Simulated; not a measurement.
**Quasiparticle gap of Te2Mo (layers cut from the bulk crystal)**

Aim: the quasiparticle gap of Te2Mo (layers cut from the bulk crystal), starting from PBEsol.

Main program and level: unnamed code; PBEsol, then G0W0 on it, plane waves, PAW.

## 1. The structure

The cell holds 3 atoms: 2 Te and 1 Mo. Its edges and angles: a = 3.518 Å, b = 3.518 Å, c = 34.400 Å, α = 90.0°, β = 90.0°, γ = 120.0°. It derives from Te2Mo. Vacuum lies along c.

The start is a generated structure, not a measured one. At the settings of the band run the largest force is still 0.09 eV/Å. Spin-orbit coupling is left out unless a step names it. The Coulomb interaction is cut off across the vacuum.

## 2. Relaxing the structure

Gaps follow bond lengths, so the structure is brought to rest first.

This step: DFT, PBEsol-D3(BJ), plane waves, PAW; PAW set soft_1.

Input file input.yaml:

```yaml
crystal:
  lattice:
    - [3.5182, 0.0, 0.0]
    - [-1.7591, 3.0468505756, 0.0]
    - [0.0, 0.0, 34.4]
  atoms:
    - { symbol: Te, position: [0.33333333, 0.66666667, 0.4475989993] }
    - { symbol: Mo, position: [0.66666667, 0.33333333, 0.5] }
    - { symbol: Te, position: [0.33333333, 0.66666667, 0.5524010007] }
  periodic: [true, true, false]
kpoints:
  mp_grid: { grid: [9, 9, 1] }
hamiltonian:
  xc: pbesol
  dispersion: d3bj
  pseudopotentials: { kind: paw, paw: { folder: soft_1 }, xc_functional: pbe }
scf:
  occupations: { method: fermi_dirac, width: 0.02 }
relax:
  f_tol: 0.01
  max_steps: 100
  cell: {}
```

Launch:

```bash
dft run input.yaml --threads 2 --pin off --max-ram 73728MiB --backend cuda --events-out ev --progress --plain --runs-dir out --devices 1 --max-vram 13GiB
```

Numbers of over 12 decimals in the logs are rounded to 6 here.

Log:

```text
GPUs: using 1 of 1 available (devices: 1).
Engine: dft, x86_64-unknown-linux-gnu
Pseudopotentials: kind: paw
Pseudopotential: Te, paw, valence charge 16, recommended cutoff 420 eV (normal), soft_1/Te.paw
Pseudopotential: Mo, paw, valence charge 14, recommended cutoff 420 eV (normal), soft_1/Mo.paw
Functional definition: PBEsol
  exchange = pbesol_x
  correlation = pbesol_c
device memory: the entry about to start is reckoned to put 2.1 GiB on a device that reports 53.0 GiB free (of which the cap on the GPU budget leaves the run 13.0 GiB)
GPU FFT provider: cuFFT
GPU libraries: cuBLAS 13.8.2, cuFFT 12.4.0, cuSOLVER 12.3.4
Crystal: 3 atoms, lattice volume = 368.748 Å³
Basis set: ecut = 420 eV, 7177 PW (Γ), exchange–correlation on 48×48×480 points (8 copies of the dense FFT grid, shifted against one another)
Bands: 28, of which v1, the nominal top of the filled ones, is band 23 counted from 1 (22 counted from 0)
Symmetry: 12 space group operations
Space group: P-6m2 (ITA 187), of the structure as read, at distance tolerance 7.2e-5 Å
k-points: 12 of 81 (time reversal used)
Non-local potential: Te, projectors of the file, l = 0: 2, l = 1: 2, l = 2: 2, l = 3: 1
Non-local potential: Mo, projectors of the file, l = 0: 3, l = 1: 2, l = 2: 2, l = 3: 1
PAW form: soft (Blöchl's): semilocal exchange-correlation on the pseudo side does not see the compensation charge
PAW frozen core: Te, regenerated for the run's functional, and the local potential with it (the file was generated under x = pbe(κ = 0.804, μ = 0.219515), c = pbe(β = 0.066725))
PAW frozen core: Mo, regenerated for the run's functional, and the local potential with it (the file was generated under x = pbe(κ = 0.804, μ = 0.219515), c = pbe(β = 0.066725))
PAW one-centre angular grid: Te, 590 points (default); XC on 64 Gauss nodes
PAW one-centre angular grid: Mo, 590 points (default); XC on 64 Gauss nodes
Initial density: superposition of atomic densities (neutral atoms: chi_scale 0, normalization atom)
Initial wavefunctions: pseudopotential atomic-orbital guess
GPU buffer pool allocated for 138240 grid points (all kernels)
GPU transforms: local potential and band sums: pruned to the plane-wave sphere, on 24×24×240
Functional: x = pbesol(κ = 0.804, μ = 0.123457), c = pbesol(β = 0.046)
SCF iter   1: F=—  HF=-18703.265862 eV  |F-HF|=—  |Δ(HF+E_count)|=         —  Δρ=2.30e-2  dr2=2.67e0  ethr=3.10e-3  ⟨swp⟩=20.9  Hψ=2888  notcnv=0
preconditioner: auto → Resta (q_TF=auto, 1.929 Å⁻¹)  ε∞=2.1  [insulator: Δε(μ)=1.183 eV  Ē_g=7.710 eV  σ=0.020 eV  W_gap=1.00  n_scr=20 (ndim 8)  ℏωp=8.2 eV  f_vac=0.767  D(μ)=0.00/eV (n_scr^D=0)  ε∞_Penn≈2.1  vacuum switching on, ρ_ref=4.3e-3 e/Å³]
SCF iter   2: F=—  HF=-18702.839024 eV  |F-HF|=—  |Δ(HF+E_count)|=   4.27e-1  Δρ=1.42e-2  dr2=2.68e0  ethr=3.10e-3  ⟨swp⟩=4.0  Hψ=895  notcnv=0  defer=12
SCF iter   3: F=—  HF=-18702.614432 eV  |F-HF|=—  |Δ(HF+E_count)|=   2.25e-1  Δρ=9.77e-3  dr2=7.00e-1  ethr=3.10e-3  ⟨swp⟩=4.0  Hψ=687  notcnv=0
SCF iter   4: F=—  HF=-18702.528913 eV  |F-HF|=—  |Δ(HF+E_count)|=   8.55e-2  Δρ=4.51e-3  dr2=1.12e-1  ethr=1.52e-3  ⟨swp⟩=2.5  Hψ=573  notcnv=0  defer=8
SCF iter   5: F=—  HF=-18702.513925 eV  |F-HF|=—  |Δ(HF+E_count)|=   1.50e-2  Δρ=6.25e-4  dr2=1.34e-3  ethr=2.44e-4  ⟨swp⟩=3.2  Hψ=561  notcnv=0  defer=12
SCF iter   6: F=—  HF=-18702.514087 eV  |F-HF|=—  |Δ(HF+E_count)|=   1.62e-4  Δρ=1.63e-4  dr2=6.36e-5  ethr=2.92e-6  ⟨swp⟩=3.9  Hψ=832  notcnv=0  defer=12
SCF iter   7: F=—  HF=-18702.514225 eV  |F-HF|=—  |Δ(HF+E_count)|=   1.38e-4  Δρ=9.56e-5  dr2=4.27e-5  ethr=1.38e-7  ⟨swp⟩=3.1  Hψ=707  notcnv=0  defer=12
SCF iter   8: F=—  HF=-18702.514216 eV  |F-HF|=—  |Δ(HF+E_count)|=   9.11e-6  Δρ=1.67e-5  dr2=1.39e-6  ethr=9.29e-8  ⟨swp⟩=3.7  Hψ=666  notcnv=0  defer=12
SCF iter   9: F=—  HF=-18702.514216 eV  |F-HF|=—  |Δ(HF+E_count)|=   1.50e-7  Δρ=6.45e-6  dr2=1.46e-7  ethr=3.03e-9  ⟨swp⟩=3.5  Hψ=724  notcnv=0  defer=12
SCF iter  10: F=-18702.514216 eV  HF=-18702.514216 eV  |F-HF|=7.68e-9  |Δ(HF+E_count)|=   2.67e-8  Δρ=4.91e-7  dr2=1.40e-9  ethr=2.17e-10  ⟨swp⟩=7.0  Hψ=1485  notcnv=0
SCF 1 converged in 10 iterations: F = -18702.514216 eV  dr2 = 1.40e-9
  greatest PAW one-centre occupation: 0.998 electrons in one spin orbital (limit 2), on the Mo atom at site 1 (counted from 0), in its partial waves of l = 0
relax step   1: F+E_penalty+E_count = -18702.51421614 eV  Δ(F+E_penalty+E_count) = +0.000e0 eV  max|allowed force component| = 2.175e-1 eV/Å  Δτ_max = 0.0000 Å  P = -2.715 N/m  Ω = 368.748 Å³  fix = [c, alpha, beta]  reactions: c -0.000 N/m  (10 SCF iters, dr2 threshold 1.00e-7 eV, accepted)
[...]
relax step   2: F+E_penalty+E_count = -18702.53367817 eV  Δ(F+E_penalty+E_count) = -1.946e-2 eV  max|allowed force component| = 5.028e-1 eV/Å  Δτ_max = 0.0151 Å  P = +1.539 N/m  Ω = 350.782 Å³  energy of the carried Pulay correction = +8.259e-4 eV  fix = [c, alpha, beta]  reactions: c +0.000 N/m  (8 SCF iters, dr2 threshold 3.00e-7 eV, accepted)
[...]
relax step   3: F+E_penalty+E_count = -18702.54769899 eV  Δ(F+E_penalty+E_count) = -1.402e-2 eV  max|allowed force component| = 1.782e-1 eV/Å  Δτ_max = 0.0464 Å  P = +0.110 N/m  Ω = 350.511 Å³  energy of the carried Pulay correction = +8.389e-4 eV  fix = [c, alpha, beta]  reactions: c +0.000 N/m  (6 SCF iters, dr2 threshold 3.00e-7 eV, accepted)
[...]
relax step   4: F+E_penalty+E_count = -18702.55101819 eV  Δ(F+E_penalty+E_count) = -3.319e-3 eV  max|allowed force component| = 7.945e-3 eV/Å  Δτ_max = 0.0190 Å  P = -0.126 N/m  Ω = 354.106 Å³  energy of the carried Pulay correction = +6.678e-4 eV  fix = [c, alpha, beta]  reactions: c -0.000 N/m  (6 SCF iters, dr2 threshold 3.00e-7 eV, accepted)
[...]
relax step   5: F+E_penalty+E_count = -18702.55111952 eV  Δ(F+E_penalty+E_count) = -1.013e-4 eV  max|allowed force component| = 9.945e-4 eV/Å  Δτ_max = 0.0007 Å  P = +0.004 N/m  Ω = 353.434 Å³  energy of the carried Pulay correction = +6.996e-4 eV  fix = [c, alpha, beta]  reactions: c +0.000 N/m  (5 SCF iters, dr2 threshold 2.14e-8 eV, accepted)
[...]
relax step   6: F+E_penalty+E_count = -18702.55043749 eV  Δ(F+E_penalty+E_count) = +6.820e-4 eV  max|allowed force component| = 1.181e-3 eV/Å  Δτ_max = 0.0000 Å  P = +0.003 N/m  Ω = 353.434 Å³  fix = [c, alpha, beta]  reactions: c +0.000 N/m  stress off target by 2.96e-3 N/m on what of the cell is left free  SCF on the basis re-selected at this cell (its energy is not comparable with the rows above)  (7 SCF iters)
basis re-selected at this cell: Δ(F+E_penalty+E_count) = +6.820e-4 eV, ΔP = -0.001 N/m vs the last step (what re-selecting the basis moved, of the pressure what is left beyond the Pulay correction that the steps carried, after the strain that the cell walked since its last selection, with what the two solves' SCF thresholds leave and, on support functions, any second-order correction that the steps lacked; it is no m [...]
SCF converged after 7 iterations
Free energy (F): -18702.550437 eV
Harris-Foulkes:  -18702.550437 eV  (|F-HF|=4.00e-11)
Internal energy: -18702.550437 eV  (E = F + TS)
E sigma→0 (E₀):  -18702.550437 eV
Fermi energy:    -4.250232 eV
--- Per-component energies (eV) ---
  E_band       = -1361.361486
  E_kinetic    = 770.944373
  E_local      = -129814.876851  (includes V_loc(G=0)·N_el)
  E_nonlocal   = 289.547654
  E_hartree    = 64387.069775
  E_xc         = -419.218948
  E_vxc        = -424.322939  (∫ρ·V_xc dr)
  E_paw        = -12343.717953  (= ΣΔE_a)
  E_vpaw       = -956.793433  (= ΣTr[D̂ρ^β])
  E_aug_tail   = 0.000223  (compensation charges beyond the density's cutoff)
  E_ewald      = 58427.821357
  E_disp       = -1.078989  (pairwise vdW)
  E_core_change = 0.958922  (= ΣΔE_core)
  E_smearing   = -0.000000  (= −TS)
  E_closure    = -0.000000  (closes the sum)
  Σ components = -18702.550437   (vs F -18702.550437, Δ=0.00e0)
--- Forces (eV/Å), atoms counted from 1 ---
  atom   1  Te     0.00000000     0.00000000    -0.00118104
  atom   2  Mo     0.00000000    -0.00000000     0.00000000
  atom   3  Te     0.00000000     0.00000000     0.00118104
  max |Σ_I F_I| component: 2.31e-18 eV/Å
--- 2D stress c σ (N/m, compression-positive) ---
        0.002962      -0.000000       0.000000
        0.000000       0.002962       0.000000
        0.000000       0.000000       0.000000
  P = ½ c Tr σ = 0.0030 N/m
--- Band table (eV; the first three rows and the last of 12) ---
  k-point 0: bands = [... 19 lower, -6.4580, -5.6444, -5.6444, -5.5889, -1.4505 (-1.4505°), -1.4505 (-1.4505°), -1.1551, -1.1551, ... 1 higher]
  k-point 1: bands = [... 19 lower, -6.3008, -5.8780, -5.6043, -5.5802, -2.1542, -2.1455, -1.5538 (-1.5538°), -1.3252, ... 1 higher]
  k-point 2: bands = [... 19 lower, -6.3830, -5.9873, -5.8788, -5.7265, -3.2605, -2.5781, -2.3175, -1.1211, ... 1 higher]
  k-point 11: bands = [... 19 lower, -8.0610, -7.8255, -6.7347, -4.8850, -3.5637, -3.1088, -2.1087, -0.4666, ... 1 higher]
  ° read free of the cell's end (the report's vacuum.weakly_bound_levels)
--- Relaxed structure (5 steps of the walk, 5 accepted, 1 SCFs on fresh bases) ---
  F+E_penalty+E_count = -18702.55043749 eV   max|allowed force component| = 1.181e-3 eV/Å   (the final SCF, on the basis selected at the relaxed cell)
  cell:  # Å, volume = 353.4337 Å³
    - [3.444367, -8.197084335012131e-18, 0.0]
    - [-1.722184, 2.982910, 0.0]
    - [0.0, 0.0, 34.4]
  atoms:
    - { symbol: Te, position: [0.333333, 0.666667, 0.447221] }
    - { symbol: Mo, position: [0.666667, 0.333333, 0.5] }
    - { symbol: Te, position: [0.333333, 0.666667, 0.552779] }
```

Elapsed: 7.5 s, on 1 × NVIDIA H100 80GB HBM3 (shared by 6 runs) with 2 threads of AMD EPYC 7R13 (Zen 3), shared host; peak memory 1 GiB; 6.5 s of CPU time.

The steps of the relaxation:

```csv
step,energy less that of the first step (eV),largest force component (eV/Å),volume (Å³)
1,0.0000,0.2175,368.75
2,-0.0195,0.5028,350.78
3,-0.0335,0.1782,350.51
4,-0.0368,0.0079,354.11
5,-0.0369,0.0010,353.43
6*,-0.0362,0.0012,353.43
```

Relaxation steps marked * repeat the geometry before them on a plane-wave basis chosen anew for their cell, so energy and pressure can jump there.

The run keeps the 12 symmetry operations that it works with, so distortions that break them were not tested.

```csv
cell as run,before,after,change
a (Å),3.518,3.444,-2.1 %
b (Å),3.518,3.444,-2.1 %
```

The atoms that moved most (Å, along periodic axes as changes of fractional coordinates times the final cell, across vacuum about the mean position):

```csv
atom,dx,dy,dz,length
Te1,0.000,0.000,-0.013,0.013
Te3,0.000,0.000,0.013,0.013
```

Final coordinates:

```xyz
3
Lattice="3.4444 0.0000 0.0000 -1.7222 2.9829 0.0000 0.0000 0.0000 34.4000" Properties=species:S:1:pos:R:3
Te    0.0000    1.9886   15.3844
Mo    1.7222    0.9943   17.2000
Te    0.0000    1.9886   19.0156
```

## 3. Bands along the symmetry lines

Levels along a band path, at the cheap level, show where the edges lie and whether the meshes to come will hold them.

This step: DFT, PBEsol, plane waves, PAW; PAW set soft_1.

The cell differs from the one that the last finished run ended in (c 34.400 → 30.500 Å).

Input file input.yaml:

```yaml
crystal:
  lattice:
    - [3.4443672281, 0.0, 0.0]
    - [-1.722183614, 2.9829095195, 0.0]
    - [0.0, 0.0, 30.5]
  atoms:
    - { symbol: Te, position: [0.3333333333, 0.6666666667, 0.4404721639] }
    - { symbol: Mo, position: [0.6666666667, 0.3333333333, 0.5] }
    - { symbol: Te, position: [0.3333333333, 0.6666666667, 0.5595278361] }
  periodic: [true, true, false]
kpoints:
  mp_grid: { grid: [6, 6, 1] }
  band_path:
    path:
      - [0, 0, 0]
      - [0.5, 0, 0]
      - [0.3333333333333, 0.3333333333333, 0]
      - [0, 0, 0]
    npoints: 10
hamiltonian:
  xc: pbesol
  pseudopotentials: { kind: paw, paw: { folder: soft_1 }, xc_functional: pbe }
scf:
  occupations: { method: fermi_dirac, width: 0.02 }
  n_extra_bands: 5
output:
  eigenvalues: true
  forces: true
  stress: true
  write_density: true
  write_potential: true
  elf: true
  volumetric_format: npy
```

Log:

```text
[...]
GPUs: using 1 of 1 available (devices: 1).
[...]
GPU FFT provider: cuFFT
GPU libraries: cuBLAS 13.8.2, cuFFT 12.4.0, cuSOLVER 12.3.4
Crystal: 3 atoms, lattice volume = 313.364 Å³
Basis set: ecut = 420 eV, 6089 PW (Γ), exchange–correlation on 48×48×432 points (8 copies of the dense FFT grid, shifted against one another)
Bands: 28, of which v1, the nominal top of the filled ones, is band 23 counted from 1 (22 counted from 0)
Symmetry: 12 space group operations
[...]
k-points: 7 of 36 (time reversal used)
[...]
GPU buffer pool allocated for 124416 grid points (all kernels)
[...]
SCF iter   1: F=—  HF=-18702.206898 eV  |F-HF|=—  |Δ(HF+E_count)|=         —  Δρ=2.38e-2  dr2=2.43e0  ethr=3.10e-3  ⟨swp⟩=18.9  Hψ=1651  notcnv=0
[...]
SCF iter   9: F=-18701.469926 eV  HF=-18701.469926 eV  |F-HF|=3.70e-9  |Δ(HF+E_count)|=   6.84e-8  Δρ=3.46e-6  dr2=2.60e-8  ethr=2.17e-10  ⟨swp⟩=30.0  Hψ=2469  notcnv=0
SCF 1 converged in 9 iterations: F = -18701.469926 eV  dr2 = 2.60e-8
[...]
NSCF: frozen V_eff on 31 k-points, pencils in batches of 32, up to order 124
SCF converged after 9 iterations
Free energy (F): -18701.469926 eV
[...]
Internal energy: -18701.469926 eV  (E = F + TS)
E sigma→0 (E₀):  -18701.469926 eV
Fermi energy:    -4.259738 eV
[...]
--- Forces (eV/Å), atoms counted from 1 ---
  atom   1  Te     0.00000000     0.00000000    -0.08874259
  atom   2  Mo    -0.00000000    -0.00000000     0.00000000
  atom   3  Te     0.00000000     0.00000000     0.08874259
  max |Σ_I F_I| component: 1.39e-17 eV/Å
--- 2D stress c σ (N/m, compression-positive) ---
        1.755582      -0.000000       0.000000
       -0.000000       1.755582       0.000000
        0.000000       0.000000       0.000000
  P = ½ c Tr σ = 1.7556 N/m
--- Band table (eV; the first three rows and the last of 7) ---
  k-point 0: bands = [... 19 lower, -6.4574, -5.6457, -5.6457, -5.5904, -1.4520 (-1.4520°), -1.4520 (-1.4520°), -1.1561, -1.1561, ... 1 higher]
  k-point 1: bands = [... 19 lower, -6.1190, -6.1153, -5.7208, -5.6159, -2.8111, -2.5078, -1.9311, -1.2181, ... 1 higher]
  k-point 2: bands = [... 19 lower, -6.8615, -6.4918, -5.9760, -5.3584, -3.4013, -2.9340, -2.1080, -1.0166, ... 1 higher]
  k-point 6: bands = [... 19 lower, -8.0628, -7.8258, -6.7358, -4.8843, -3.5648, -3.1101, -2.1081, -0.4678, ... 1 higher]
  ° read free of the cell's end (the report's vacuum.weakly_bound_levels)
```

It took 7.8 s on 1 × NVIDIA H100 80GB HBM3 (shared by 6 runs) with 2 threads; peak memory 1 GiB.

This step gave:

```yaml
filled_bands: 23
gap: 1.209 eV
valence_top_at: K
conduction_bottom_at: k = (0.200, 0.200, 0.000)
least_direct_gap: 1.319 eV
cell_height: 30.50 Å
thickness_between_outer_atoms: 3.631 Å
ionisation_potential_top_face: 4.884 eV
electron_affinity_top_face: 3.675 eV
```

The gap is indirect, with the least direct gap 0.11 eV higher.

Electronic bands along the path, in eV, zero at the top of the highest nominally filled band:

```csv
point,band 20,band 21,band 22,band 23,band 24,band 25,band 26,band 27
Γ,-1.57,-0.76,-0.76,-0.71,3.43,3.43,3.73,3.73
halfway,-1.63,-1.26,-0.92,-0.86,1.50,2.37,2.39,3.80
M,-2.29,-1.81,-0.83,-0.08,1.65,1.89,3.41,3.89
halfway,-2.80,-2.15,-1.76,-0.17,1.59,2.24,2.43,3.90
K,-3.18,-2.94,-1.85,0.00,1.32,1.77,2.78,4.42
halfway,-2.58,-1.52,-0.85,-0.53,1.27,2.00,2.08,3.61
Γ,-1.57,-0.76,-0.76,-0.71,3.43,3.43,3.73,3.73
```

Valence density in the ca plane at fractional y = 0.667, with atoms of Te within 0.2 Å of it. It is the smooth field of the valence electrons, not physical close to the nuclei.

Ten steps, logarithmic in the rise over the least value, from '0' (0 e/Å³) to '9' (15 e/Å³), each cell a mean:
```
00000000000000000011222233222211000000000000
00000000000000000011112233221111000000000000
00000000000000000112222222222221100000000000
00000000000000001234432222223443210000000000
00000000000000001358863211236875310000000000
00000000000000012479974211247997421000000000
00000000000000002369974211247996320000000000
00000000000000001246643222234664210000000000
00000000000000000123322222222332100000000000
```
Columns run along c (16.0 Å, from fractional 0.21 to 0.73 of the cell), rows up along a (3.4 Å). Atoms in or near the plane, at fractional coordinates: Te at (0.44, 0.33), Te at (0.56, 0.33).

Electrostatic potential energy in the ca plane at fractional y = 0.667, with atoms of Te within 0.2 Å of it. With pseudopotentials it is smooth inside the atoms' cores, unlike the true potential.

Ten even steps from '0' (-36 eV) to '9' (0 eV), each cell a mean:
```
99999999999999999998888756788889999999999999
99999999999999999999988755788999999999999999
99999999999999999987788766788778999999999999
99999999999999999741147888873114799999999999
99999999999999998503304888830430589999999999
99999999999999998229932799713992389999999999
99999999999999998308812799721880389999999999
99999999999999998610015888851001689999999999
99999999999999999875567877876557899999999999
```
Columns run along c (16.0 Å, from fractional 0.21 to 0.73 of the cell; values clipped at the 3rd and 97th percentile), rows up along a (3.4 Å). Atoms in or near the plane, at fractional coordinates: Te at (0.44, 0.33), Te at (0.56, 0.33).

(Part 1 of 2 ends here.)

[Paths, hosts, dates, memory and timing lines, banners, echoed tables and standing remarks are left out of the program output.]

[Logs are printed without paths, hosts, clocks, repeated set-up lines and the standing remarks that a program may print on its own settings, such as how far it seeks lower states.]

[Runs of the session that timed out or met a known fault of the program may be left out.]

[Cells called generated may have been cut or substituted from an entry of the Crystallography Open Database or the Materials Project.]

[Hosts, paths, dates, database ids (printed as entryN), source tags and the programs' standing remarks are cut or masked in the printed files.]
